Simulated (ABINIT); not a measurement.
# GaAs: heat capacity C_V against temperature, fitted and tested on a withheld row

System: GaAs, 1 Ga and 1 As in the cell, space group F-43m. Cell as run: a = 3.909, b = 3.909, c = 3.909 Å, angles 60.0, 60.0, 60.0°, 2 atoms. From the study “GaAs (F-43m): the gap against temperature”.

Method: DFT LDA, scalar-relativistic, plane waves, HGH norm-conserving pseudopotentials (ABINIT 10.8.3). Settings shared by all rows: cutoff 20 Ha, 12×12×12 k-mesh, nonlocal form spherical harmonics, fixed occupations, 4×4×4 q-mesh, DOS mesh 14×14×14. Electron-phonon coupling alone, on the mass shell and without the expansion of the lattice, changes the 1.03 eV Kohn-Sham gap of GaAs (F-43m) by -29 meV at 0 K and by -85 meV at 300 K, in the last sum; the other sums gave -31, -27 and -27 meV at 0 K. These are harmonic frequencies at zero temperature: anharmonic shifts and linewidths and thermal expansion are left out. The HGH files keep few electrons and have no core correction, which is cheap but rough for As and Ga.

Harmonic thermodynamic functions per atom, summed over the density of states scaled to three modes an atom; melting is ignored.

Computed values, one withheld:

```tsv
temperature (K)	heat capacity C_V (J/mol-atom/K)
0	0.00
50	6.51
100	14.46
200	?
300	23.15
400	23.91
500	24.27
600	24.47
700	24.60
800	24.68
900	24.73
1000	24.77
```

Q: Choose a law, fit it, and give the withheld heat capacity C_V (temperature = 200 K).

**Law.** At high temperature the harmonic heat capacity approaches 3R as C_V = 3R (1 − Θ²/20T² + b/T⁴), a parabola in 1/T², with Θ the second-moment Debye temperature. Only rows above 0.85 × 3R are used. In symbols, C_V = c0 + c1 w + c2 w², w = 10⁴/T², with heat capacity C_V in J/mol-atom/K.

**Fit.** Least squares on 8 rows gives c0 = 24.941, c1 = -17.0603 and c2 = 8.4935.

```tsv
temperature (K)	w	computed	fit	computed − fit
300	0.11111	23.15	23.150	0.000
400	0.0625	23.91	23.908	0.002
500	0.04	24.27	24.272	-0.002
600	0.027778	24.47	24.474	-0.004
700	0.020408	24.60	24.596	0.004
800	0.015625	24.68	24.677	0.003
900	0.012346	24.73	24.732	-0.002
1000	0.01	24.77	24.771	-0.001
```

The intercept, 24.94, stands against 3R = 24.94 J/(mol K). From the linear term, Θ = √(−20 × 10⁴ c1 / c0) = 370 K.

**Prediction.** At temperature = 200 K, w = 0.25, so the law predicts 21.207 J/mol-atom/K. The computed value is 21.21 J/mol-atom/K, within one unit of its last digit of the prediction. The row lies beyond the fitted rows, so this is an extrapolation. The miss is of the size of the rounding of the printed values.

Wall times in the study that this comes from, which may hold more runs than are used here (ABINIT, LDA, GaAs, 2 atoms, k-mesh 12×12×12, cutoff 20 Ha), on shared hosts:

| run | q-mesh | hardware | wall time |
| --- | --- | --- | --- |
| single point | – | 16 MPI ranks of Arm Neoverse V2 | 1.6 s |
| phonons by linear response | 4×4×4 | 16 MPI ranks of Arm Neoverse V2 | 6.9 min |
| phonon density of states | 4×4×4 | 1 thread of Arm Neoverse V2 | 2.4 s |

Each time is that of one step. Some steps read the files of earlier runs, which need not all be listed here.

[Host names and launcher messages were left out of these logs when they were recorded.]

[Logs are printed without paths, hosts, clocks, repeated set-up lines and the standing remarks that a program may print on its own settings, such as how far it seeks lower states.]

[Hosts, paths, dates, database ids (printed as entryN), source tags and the programs' standing remarks are cut or masked in the printed files.]
